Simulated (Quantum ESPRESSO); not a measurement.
# GaAs (F-43m): a volume series of phonon spectra, part 4 of 7

Aim: how the vibrations of GaAs shift with volume, and the expansion that follows.

Measurements to reproduce:
- volume expansion coefficient 16.2 1e-6/K, heat capacity C_P per formula unit 46.8 J/mol/K and bulk modulus 74.8 GPa near room temperature (given in “High-Throughput Prediction of Finite-Temperature Properties using the Quasi-Harmonic Approximation”, 2016, arXiv:1603.06924)

Quantum ESPRESSO 7.5; DFT LDA, scalar-relativistic, plane waves, GBRV ultrasoft pseudopotentials.

So far. Step 3 (Relaxation): After the last step pw.x solved the final cell once more on a basis chosen for it, which moves the energy without moving the atoms. Step 4 (Self-consistent run): On a basis chosen for the relaxed cell the pressure is -0.039 GPa, small enough for phonons.

### 5. A displaced supercell, k-mesh 4×4×4

One atom (for the harmonic constants) or a pair of atoms (for the cubic ones) is moved by a few hundredths of an ångström; the forces on all atoms give a column of force constants. The threshold is tight because the forces are small.

System of this step: GaAs. The structure is monoclinic, space group Cm (No. 8). The conventional cell has a = 13.747 Å, b = 7.937 Å, c = 7.937 Å, α = 90.00°, β = 125.26°, γ = 90.00°. Nearest to Ga lie 4 As at 2.43 to 2.45 Å. Nearest to Ga lie 4 As at 2.41 to 2.43 Å. Nearest to Ga lie 4 As at 2.43 Å. Ga has 4 As at 2.43 Å nearest. Nearest to Ga lie 4 As at 2.43 Å. Farther neighbours are not listed.

Input file disp-00002.in:

```
&CONTROL
  calculation = 'scf'
  prefix      = 'x'
  outdir      = './tmp'
  pseudo_dir  = './pseudo'
  tprnfor     = .true.
  disk_io     = 'none'
/
&SYSTEM
  ibrav       = 0
  nat         = 16
  ntyp        = 2
  ecutwfc     = 34.0
  ecutrho     = 204.0
  occupations = 'smearing'
  smearing    = 'gaussian'
  degauss     = 0.002
/
&ELECTRONS
  conv_thr         = 1.0d-11
  mixing_beta      = 0.7
  electron_maxstep = 100
/
ATOMIC_SPECIES
 Ga     69.7230  Ga.upf
 As     74.9216  As.upf
CELL_PARAMETERS angstrom
     0.000000000    5.612159756    5.612159756
     5.612159756    0.000000000    5.612159756
     5.612159756    5.612159756    0.000000000
ATOMIC_POSITIONS crystal
 Ga     0.000000000   0.000000000   0.000000000
 Ga     0.500000000   0.000000000   0.000000000
 Ga     0.000000000   0.500000000   0.000000000
 Ga     0.500000000   0.500000000   0.000000000
 Ga     0.000000000   0.000000000   0.500000000
 Ga     0.500000000   0.000000000   0.500000000
 Ga     0.000000000   0.500000000   0.500000000
 Ga     0.500000000   0.500000000   0.500000000
 As     0.127519910   0.125000000   0.125000000
 As     0.625000000   0.125000000   0.125000000
 As     0.125000000   0.625000000   0.125000000
 As     0.625000000   0.625000000   0.125000000
 As     0.125000000   0.125000000   0.625000000
 As     0.625000000   0.125000000   0.625000000
 As     0.125000000   0.625000000   0.625000000
 As     0.625000000   0.625000000   0.625000000
K_POINTS automatic
 4 4 4 0 0 0
```

Command:

```sh
$ OMP_NUM_THREADS=1 mpirun -n 2 pw.x -nk 2 -in disp-00002.in > disp-00002.out
```

The program printed:

```text
[banner, memory and clock lines left out]
Program PWSCF v.7.5

     Message from routine setup:
     using ibrav=0 with symmetry is DISCOURAGED, use correct ibrav instead

     G-vector sticks info

     bravais-lattice index     =            0
     lattice parameter (alat)  =      14.9984  a.u.
     unit-cell volume          =    2385.7046 (a.u.)^3
     number of atoms/cell      =           16
     number of atomic types    =            2
     number of electrons       =       192.00
     number of Kohn-Sham states=          115
     kinetic-energy cutoff     =      34.0000  Ry
     charge density cutoff     =     204.0000  Ry
     scf convergence threshold =      1.0E-11
     mixing beta               =       0.7000
     number of iterations used =            8  plain     mixing
     Exchange-correlation= SLA  PZ   NOGX NOGC
                           (   1   1   0   0   0   0   0)

     celldm(1)=  14.998364  celldm(2)=   0.000000  celldm(3)=   0.000000
     celldm(4)=   0.000000  celldm(5)=   0.000000  celldm(6)=   0.000000

     crystal axes: (cart. coord. in units of alat)
               a(1) = (   0.000000   0.707107   0.707107 )
               a(2) = (   0.707107   0.000000   0.707107 )
               a(3) = (   0.707107   0.707107   0.000000 )

     reciprocal axes: (cart. coord. in units 2 pi/alat)
               b(1) = ( -0.707107  0.707107  0.707107 )
               b(2) = (  0.707107 -0.707107  0.707107 )
               b(3) = (  0.707107  0.707107 -0.707107 )

     PseudoPot. # 1 for Ga read from file:
     ./pseudo/Ga.upf
     Pseudo is Ultrasoft + core correction, Zval = 19.0
     Using radial grid of  871 points,  6 beta functions with:
                l(1) =   0
                l(2) =   0
                l(3) =   1
                l(4) =   1
                l(5) =   2
                l(6) =   2
     Q(r) pseudized with  8 coefficients,  rinner =    1.250   1.250   1.250
                                                       1.250   1.250

     PseudoPot. # 2 for As read from file:
     ./pseudo/As.upf
     Pseudo is Ultrasoft + core correction, Zval =  5.0
     Using radial grid of  875 points,  6 beta functions with:
                l(1) =   0
                l(2) =   0
                l(3) =   1
                l(4) =   1
                l(5) =   2
                l(6) =   2
     Q(r) pseudized with  8 coefficients,  rinner =    1.300   1.300   1.300
                                                       1.300   1.300

     atomic species   valence    mass     pseudopotential
     Ga               19.00    69.72300     Ga( 1.00)
     As                5.00    74.92160     As( 1.00)

      2 Sym. Ops. (no inversion) found

   Cartesian axes

     site n.     atom                  positions (alat units)
         1        Ga     tau(   1) = (   0.0000000   0.0000000   0.0000000  )
         2        Ga     tau(   2) = (   0.0000000   0.3535534   0.3535534  )
         3        Ga     tau(   3) = (   0.3535534   0.0000000   0.3535534  )
         4        Ga     tau(   4) = (   0.3535534   0.3535534   0.7071068  )
         5        Ga     tau(   5) = (   0.3535534   0.3535534   0.0000000  )
         6        Ga     tau(   6) = (   0.3535534   0.7071068   0.3535534  )
         7        Ga     tau(   7) = (   0.7071068   0.3535534   0.3535534  )
         8        Ga     tau(   8) = (   0.7071068   0.7071068   0.7071068  )
         9        As     tau(   9) = (   0.1767767   0.1785585   0.1785585  )
        10        As     tau(  10) = (   0.1767767   0.5303301   0.5303301  )
        11        As     tau(  11) = (   0.5303301   0.1767767   0.5303301  )
        12        As     tau(  12) = (   0.5303301   0.5303301   0.8838835  )
        13        As     tau(  13) = (   0.5303301   0.5303301   0.1767767  )
        14        As     tau(  14) = (   0.5303301   0.8838835   0.5303301  )
        15        As     tau(  15) = (   0.8838835   0.5303301   0.5303301  )
        16        As     tau(  16) = (   0.8838835   0.8838835   0.8838835  )

     number of k points=    24  Gaussian smearing, width (Ry)=  0.0020
                       cart. coord. in units 2pi/alat
        k(    1) = (   0.0000000   0.0000000   0.0000000), wk =   0.0312500
        k(    2) = (   0.1767767   0.1767767  -0.1767767), wk =   0.1250000
        k(    3) = (  -0.3535534  -0.3535534   0.3535534), wk =   0.0625000
        k(    4) = (   0.3535534   0.0000000   0.0000000), wk =   0.0625000
        k(    5) = (  -0.1767767  -0.5303301   0.5303301), wk =   0.1250000
        k(    6) = (   0.0000000  -0.3535534   0.3535534), wk =   0.0625000
        k(    7) = (  -0.7071068   0.0000000   0.0000000), wk =   0.0312500
        k(    8) = (  -0.7071068   0.3535534   0.0000000), wk =   0.1250000
        k(    9) = (  -0.1767767   0.1767767   0.1767767), wk =   0.0625000
        k(   10) = (   0.1767767   0.1767767   0.1767767), wk =   0.0625000
        k(   11) = (   0.3535534  -0.3535534  -0.3535534), wk =   0.0312500
        k(   12) = (  -0.3535534  -0.3535534  -0.3535534), wk =   0.0312500
        k(   13) = (   0.0000000   0.3535534  -0.0000000), wk =   0.1250000
        k(   14) = (   0.1767767  -0.5303301  -0.5303301), wk =   0.0625000
        k(   15) = (  -0.5303301  -0.1767767  -0.5303301), wk =   0.1250000
        k(   16) = (   0.5303301   0.1767767  -0.5303301), wk =   0.1250000
        k(   17) = (  -0.5303301   0.1767767   0.5303301), wk =   0.1250000
        k(   18) = (   0.5303301  -0.1767767   0.5303301), wk =   0.1250000
        k(   19) = (  -0.1767767  -0.5303301  -0.5303301), wk =   0.0625000
        k(   20) = (   0.0000000  -0.3535534  -0.3535534), wk =   0.0625000
        k(   21) = (  -0.3535534  -0.0000000  -0.3535534), wk =   0.1250000
        k(   22) = (   0.3535534  -0.0000000  -0.3535534), wk =   0.1250000
        k(   23) = (  -0.0000000  -0.7071068   0.0000000), wk =   0.0625000
        k(   24) = (   0.3535534  -0.7071068   0.0000000), wk =   0.0625000

     Dense  grid:   117373 G-vectors     FFT dimensions: (  72,  72,  72)

     Smooth grid:    64023 G-vectors     FFT dimensions: (  60,  60,  60)

     Initial potential from superposition of free atoms

     starting charge     183.9983, renormalised to     192.0000
     Starting wfcs are  128 randomized atomic wfcs

     per-process dynamical memory:   284.2 Mb

     Self-consistent Calculation

     iteration #  1     ecut=    34.00 Ry     beta= 0.70
     Davidson diagonalization with overlap
     ethr =  1.00E-02,  avg # of iterations =  4.0

     total energy              =   -3603.92147955 Ry
[...]
total energy              =   -3638.58523564 Ry
     estimated scf accuracy    <       0.00000010 Ry

     iteration # 13     ecut=    34.00 Ry     beta= 0.70
     Davidson diagonalization with overlap
     ethr =  5.03E-11,  avg # of iterations =  2.0

     total energy              =   -3638.58523567 Ry
     estimated scf accuracy    <          3.5E-09 Ry

     iteration # 14     ecut=    34.00 Ry     beta= 0.70
     Davidson diagonalization with overlap
     ethr =  1.83E-12,  avg # of iterations =  4.4

     total energy              =   -3638.58523567 Ry
     estimated scf accuracy    <          1.5E-09 Ry

     iteration # 15     ecut=    34.00 Ry     beta= 0.70
     Davidson diagonalization with overlap
     ethr =  7.92E-13,  avg # of iterations =  2.1

     total energy              =   -3638.58523567 Ry
     estimated scf accuracy    <          1.9E-11 Ry

     iteration # 16     ecut=    34.00 Ry     beta= 0.70
     Davidson diagonalization with overlap
     ethr =  1.00E-13,  avg # of iterations =  3.1

     total energy              =   -3638.58523567 Ry
     estimated scf accuracy    <          1.9E-11 Ry

     iteration # 17     ecut=    34.00 Ry     beta= 0.70
     Davidson diagonalization with overlap
     ethr =  1.00E-13,  avg # of iterations =  1.0

     End of self-consistent calculation

          k = 0.0000 0.0000 0.0000 (  7943 PWs)   bands (ev):

   -86.7188 -86.7186 -86.7183 -86.7123 -86.7123 -86.7122 -86.7110 -86.7109
   -86.7106 -86.7106 -86.7106 -86.7105 -86.7105 -86.7105 -86.7104 -86.7104
   -86.7102 -86.7101 -86.7088 -86.7087 -86.7087 -86.7029 -86.7027 -86.7025
    -7.7345  -7.7343  -7.7342  -7.7022  -7.7013  -7.7007  -7.6997  -7.6130
    -7.6128  -7.6120  -7.5938  -7.5928  -7.5927  -7.5916  -7.5906  -7.5896
    -7.5892  -7.5885  -7.5605  -7.5599  -7.5585  -7.5578  -7.5566  -7.5565
    -7.5556  -7.5556  -7.5539  -7.5286  -7.5286  -7.5237  -7.5236  -7.5222
    -7.5221  -7.5216  -7.5215  -7.5190  -7.5190  -7.5124  -7.5098  -7.5092
    -5.6923  -3.8595  -3.8552  -3.8551  -3.8511  -3.0862  -3.0861  -3.0861
     0.2556   0.2641   0.2716   0.4270   0.4343   0.4343   0.4425   4.4870
     4.4925   4.4931   4.4931   4.4936   4.4992   6.0643   6.0755   6.0799
     6.0801   6.0812   6.0814   6.0860   6.0970   7.2528   7.2605   7.2685
     7.7137   8.1563   8.1624   8.1626   8.1689   8.5589   8.5590   8.5590
     8.7790   8.7914   8.8035  10.9418  10.9470  10.9525  11.8424  11.8459
    11.8556  11.8580  11.8642

          k = 0.1768 0.1768-0.1768 (  7982 PWs)   bands (ev):

   -86.7188 -86.7186 -86.7183 -86.7123 -86.7123 -86.7122 -86.7109 -86.7109
   -86.7106 -86.7106 -86.7106 -86.7105 -86.7105 -86.7105 -86.7105 -86.7104
[...]
11.5371  11.9036  11.9224

          k =-0.3536-0.3536 0.3536 (  8026 PWs)   bands (ev):

[...]
11.9427  11.9604  13.1877

          k = 0.3536 0.0000 0.0000 (  7964 PWs)   bands (ev):

[...]
11.9400  11.9412  12.2845

          k =-0.1768-0.5303 0.5303 (  7993 PWs)   bands (ev):

[...]
12.6864  12.6957  12.7345

          k = 0.0000-0.3536 0.3536 (  7968 PWs)   bands (ev):

[...]
11.8540  12.6423  12.8281

          k =-0.7071 0.0000 0.0000 (  7992 PWs)   bands (ev):

[...]
12.8450  12.9088  12.9208

          k =-0.7071 0.3536 0.0000 (  8004 PWs)   bands (ev):

[...]
12.5393  12.5484  12.5508

          k =-0.1768 0.1768 0.1768 (  7982 PWs)   bands (ev):

[...]
11.5459  11.9099  11.9209

          k = 0.1768 0.1768 0.1768 (  7982 PWs)   bands (ev):

[...]
11.5311  11.9050  11.9158

          k = 0.3536-0.3536-0.3536 (  8026 PWs)   bands (ev):

[...]
11.9415  11.9697  13.1738

          k =-0.3536-0.3536-0.3536 (  8026 PWs)   bands (ev):

[...]
11.9523  11.9536  13.1770

          k = 0.0000 0.3536-0.0000 (  7964 PWs)   bands (ev):

[...]
11.9381  11.9430  12.2799

          k = 0.1768-0.5303-0.5303 (  7993 PWs)   bands (ev):

[...]
12.6868  12.6996  12.7320

          k =-0.5303-0.1768-0.5303 (  7993 PWs)   bands (ev):

[...]
12.6842  12.6950  12.7373

          k = 0.5303 0.1768-0.5303 (  7993 PWs)   bands (ev):

[...]
12.6870  12.6902  12.7352

          k =-0.5303 0.1768 0.5303 (  7993 PWs)   bands (ev):

[...]
12.6866  12.6939  12.7319

          k = 0.5303-0.1768 0.5303 (  7993 PWs)   bands (ev):

[...]
12.6846  12.6989  12.7317

          k =-0.1768-0.5303-0.5303 (  7993 PWs)   bands (ev):

[...]
12.6866  12.6915  12.7433

          k = 0.0000-0.3536-0.3536 (  7968 PWs)   bands (ev):

[...]
11.8543  12.6426  12.8264

          k =-0.3536-0.0000-0.3536 (  7968 PWs)   bands (ev):

[...]
11.8571  12.6406  12.8286

          k = 0.3536-0.0000-0.3536 (  7968 PWs)   bands (ev):

[...]
11.8513  12.6447  12.8198

          k =-0.0000-0.7071 0.0000 (  7992 PWs)   bands (ev):

[...]
12.8499  12.8527  12.9114

          k = 0.3536-0.7071 0.0000 (  8004 PWs)   bands (ev):

[...]
-7.5403  -7.5400  -7.5360  -7.5358  -7.5343  -7.5339  -7.5322  -7.5320
    -7.5258  -7.5241  -7.5232  -7.5221  -7.5210  -7.5199  -7.5163  -7.5158
    -4.5410  -4.5309  -4.5297  -4.5199  -3.3450  -3.3430  -3.3409  -3.3388
     0.7234   0.7347   0.7366   0.7477   2.4566   2.4651   2.4668   2.4753
     3.3052   3.3069   3.3096   3.3117   4.7617   4.7640   4.7650   4.7669
     4.8522   4.8567   4.8598   4.8650   5.8999   5.9084   5.9117   5.9206
    10.2628  10.2651  10.2708  10.2729  10.5310  10.5391  10.5394  10.5476
    10.7117  10.7155  10.7192  10.7232  12.4433  12.4472  12.4518  12.4560
    12.5345  12.5488  12.5502

     the Fermi energy is     7.5741 ev

!    total energy              =   -3638.58523567 Ry
     estimated scf accuracy    <          1.6E-13 Ry
     smearing contrib. (-TS)   =      -0.00000000 Ry
     internal energy E=F+TS    =   -3638.58523567 Ry

     The total energy is F=E-TS. E is the sum of the following terms:
     one-electron contribution =   -3239.94846871 Ry
     hartree contribution      =    1682.54966526 Ry
     xc contribution           =    -631.27348425 Ry
     ewald contribution        =   -1449.91294797 Ry

     convergence has been achieved in  17 iterations

     Forces acting on atoms (cartesian axes, Ry/au):

     atom    1 type  1   force =     0.00194262    0.00232558    0.00232558
     atom    2 type  1   force =    -0.00212284    0.00246111    0.00246111
     atom    3 type  1   force =    -0.00001468    0.00036954    0.00035449
     atom    4 type  1   force =    -0.00000081   -0.00009977   -0.00010026
     atom    5 type  1   force =    -0.00001468    0.00035449    0.00036954
     atom    6 type  1   force =    -0.00000081   -0.00010026   -0.00009977
     atom    7 type  1   force =    -0.00010476    0.00000491    0.00000491
     atom    8 type  1   force =     0.00010541    0.00000486    0.00000486
     atom    9 type  2   force =     0.00020866   -0.00614343   -0.00614343
     atom   10 type  2   force =    -0.00000211    0.00057009    0.00057009
     atom   11 type  2   force =     0.00031173   -0.00012443    0.00025919
     atom   12 type  2   force =    -0.00030909    0.00025995   -0.00012407
     atom   13 type  2   force =     0.00031173    0.00025919   -0.00012443
     atom   14 type  2   force =    -0.00030909   -0.00012407    0.00025995
     atom   15 type  2   force =    -0.00000113   -0.00005085   -0.00005085
     atom   16 type  2   force =    -0.00000014    0.00003309    0.00003309

     Total force =     0.010426     Total SCF correction =     0.000001
     Message from routine punch:
     Nothing written, as per user request (disk_io='none')
```

It took 9.6 min on 2 MPI ranks of Arm Neoverse V2, shared host.

Numbers from this step:

```
gap on the k-mesh : 0.4452 eV
```

Force by atom:

| atom | x (eV/Å) | y (eV/Å) | z (eV/Å) | size |
| --- | --- | --- | --- | --- |
| Ga1 | 0.050 | 0.060 | 0.060 | 0.098 |
| Ga2 | -0.055 | 0.063 | 0.063 | 0.105 |
| Ga3 | 0.000 | 0.009 | 0.009 | 0.013 |
| Ga4 | 0.000 | -0.003 | -0.003 | 0.004 |
| Ga5 | 0.000 | 0.009 | 0.009 | 0.013 |
| Ga6 | 0.000 | -0.003 | -0.003 | 0.004 |
| Ga7 | -0.003 | 0.000 | 0.000 | 0.003 |
| Ga8 | 0.003 | 0.000 | 0.000 | 0.003 |
| As9 | 0.005 | -0.158 | -0.158 | 0.223 |
| As10 | 0.000 | 0.015 | 0.015 | 0.021 |
| As11 | 0.008 | -0.003 | 0.007 | 0.011 |
| As12 | -0.008 | 0.007 | -0.003 | 0.011 |
| As13 | 0.008 | 0.007 | -0.003 | 0.011 |
| As14 | -0.008 | -0.003 | 0.007 | 0.011 |
| As15 | 0.000 | -0.001 | -0.001 | 0.002 |
| As16 | 0.000 | 0.001 | 0.001 | 0.001 |

At this level the gap is 0.45 eV on the k-mesh of the self-consistent run, which can miss the band edges.

### 6. Forces on a displaced cell, k-mesh 4×4×4

One atom (for the harmonic constants) or a pair of atoms (for the cubic ones) is moved by a few hundredths of an ångström; the forces on all atoms give a column of force constants. The threshold is tight because the forces are small.

disp-00001.in, as its differences from disp-00002.in of step 5:

```diff
@@ -31,3 +31,3 @@
 ATOMIC_POSITIONS crystal
- Ga     0.000000000   0.000000000   0.000000000
+ Ga     0.002519910   0.000000000   0.000000000
  Ga     0.500000000   0.000000000   0.000000000
@@ -39,3 +39,3 @@
  Ga     0.500000000   0.500000000   0.500000000
- As     0.127519910   0.125000000   0.125000000
+ As     0.125000000   0.125000000   0.125000000
  As     0.625000000   0.125000000   0.125000000
```

Command:

```sh
$ OMP_NUM_THREADS=1 mpirun -n 2 pw.x -nk 2 -in disp-00001.in > disp-00001.out
```

The program printed:

```text
[banner, memory and clock lines left out]
Program PWSCF v.7.5

     Message from routine setup:
     using ibrav=0 with symmetry is DISCOURAGED, use correct ibrav instead

     G-vector sticks info

     bravais-lattice index     =            0
     lattice parameter (alat)  =      14.9984  a.u.
     unit-cell volume          =    2385.7046 (a.u.)^3
     number of atoms/cell      =           16
     number of atomic types    =            2
[...]
atom    2 type  1   force =     0.00000592    0.00065235    0.00065235
     atom    3 type  1   force =     0.00032905   -0.00054608    0.00032350
[...]
atom   15 type  2   force =    -0.00010561    0.00000416    0.00000416
     atom   16 type  2   force =     0.00010466    0.00000472    0.00000472

     Total force =     0.009867     Total SCF correction =     0.000002
     Message from routine punch:
     Nothing written, as per user request (disk_io='none')
[key lines of the parts left out:]
!    total energy              =   -3638.58525537 Ry
the Fermi energy is     7.5736 ev
convergence has been achieved in  17 iterations
```

The job ended after 9.8 min (2 MPI ranks).

(Part 4 of 7 ends here.)

[Logs are printed without paths, hosts, clocks, repeated set-up lines and the standing remarks that a program may print on its own settings, such as how far it seeks lower states.]

[Hosts, paths, dates, database ids (printed as entryN), source tags and the programs' standing remarks are cut or masked in the printed files.]

[A step with changed settings may run another functional than the one named; its input shows which.]

[Of the runs on displaced cells, only some may be shown.]
